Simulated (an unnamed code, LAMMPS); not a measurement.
## Zn2+ FSI- in sulfolane and diethyl carbonate at 350 K (184 atoms): a reference run and its variants

Density of this cell: 1.35 g/cm³. The cell holds 184 atoms: 45 C, 33 O, 90 H, 9 S, 2 N, 4 F and 1 Zn. Cell: a = 12.576 Å, b = 12.576 Å, c = 12.576 Å, α = 90.0°, β = 90.0°, γ = 90.0°. 5 sulfolane, 5 diethyl carbonate, 1 Zn2+, 2 FSI- placed at random, at 1.35 g/cm³; overlaps pushed apart, then 10 ps at 550 K with divalent ions of Li, Roberts, Chakravorty and Merz (J. Chem. Theory Comput. 9, 2733 (2013)); MMFF94 bonds, angles, torsions, charges and radii (Halgren, J. Comput. Chem. 17, 490 (1996)) in harmonic and 12-6 forms; charges of ions scaled by 0.8. Snapshot after 30 ps at 350 K and fixed volume.

Geometry: as built.

Reference run: Kohn-Sham DFT, PBE+D3(BJ), PAW (set soft_2), plane waves (unnamed code), cutoff 420 eV, Γ point, fixed occupations.

- r.m.s. force component: 0.9935 eV/Å
- pressure: 3.115 GPa
- gap (highest filled to lowest empty level): 4.423 eV
- SCF cycles: 11
- time: 14 s on 8 threads of Intel Xeon Platinum 8488C (Sapphire Rapids), shared host

**Question.** The same geometry is run again with each of these changes. How far do the results move, and how long does each run take?
- norm-conserving potentials (1320 eV)
- k-mesh 2×2×2
- cutoff 200 eV
- functional HSE06+D3(BJ)

Each row is set against the plane-wave reference (Kohn-Sham DFT, PBE+D3(BJ), PAW (set soft_2), plane waves; r.m.s. force component 0.994 eV/Å). Energies are set beside the reference only for runs with its functional, potentials and electron count. The program adds a Pulay correction for the finite basis to its stress, so pressure follows the cutoff otherwise than in a code without one. Times are for 8 threads of Intel Xeon Platinum 8488C (Sapphire Rapids), shared host. The reference's time includes ELF and grids, which some other runs skip.

```csv
run,"Δ force, r.m.s. (meV/Å)",share of r.m.s. force (%),Δ energy (meV/atom),Δ pressure (GPa),Δ gap (eV),cycles,time,host memory (GiB)
reference,-,-,-,-,-,11,14 s,3.1
norm-conserving potentials (1320 eV),15.4,1.55,-,-0.009,-0.006,15,82 s,12
k-mesh 2×2×2,0.553,0.0556,0.0173,-2.0e-4,-0.0042,11,2.2 min,12
cutoff 200 eV,663,66.7,1977,2.03,-0.156,11,6 s,1.4
functional HSE06+D3(BJ),339,34.1,-,-3.21,1.96,22,3.8 min,7.6
```

Among the changes of functional, dispersion, potentials or spin set against this reference, functional HSE06+D3(BJ) moves the forces most, by 339 meV/Å r.m.s. (34 %). Among numerical settings the force difference runs from 0.55 meV/Å (k-mesh 2×2×2) to 663 meV/Å (cutoff 200 eV). The gap changes by +1.96 eV with HSE06 (besides, the parameters of the dispersion term change with the functional). 

[Logs are printed without paths, hosts, clocks, repeated set-up lines and the standing remarks that a program may print on its own settings, such as how far it seeks lower states.]

[Hosts, paths, dates, database ids (printed as entryN), source tags and the programs' standing remarks are cut or masked in the printed files.]

[The MMFF94 radii named for the starting cell were scaled by 0.96; in molecules described by MMFF94, hydrogen bound to N, O or S took a small fixed 12-6 site in their place.]
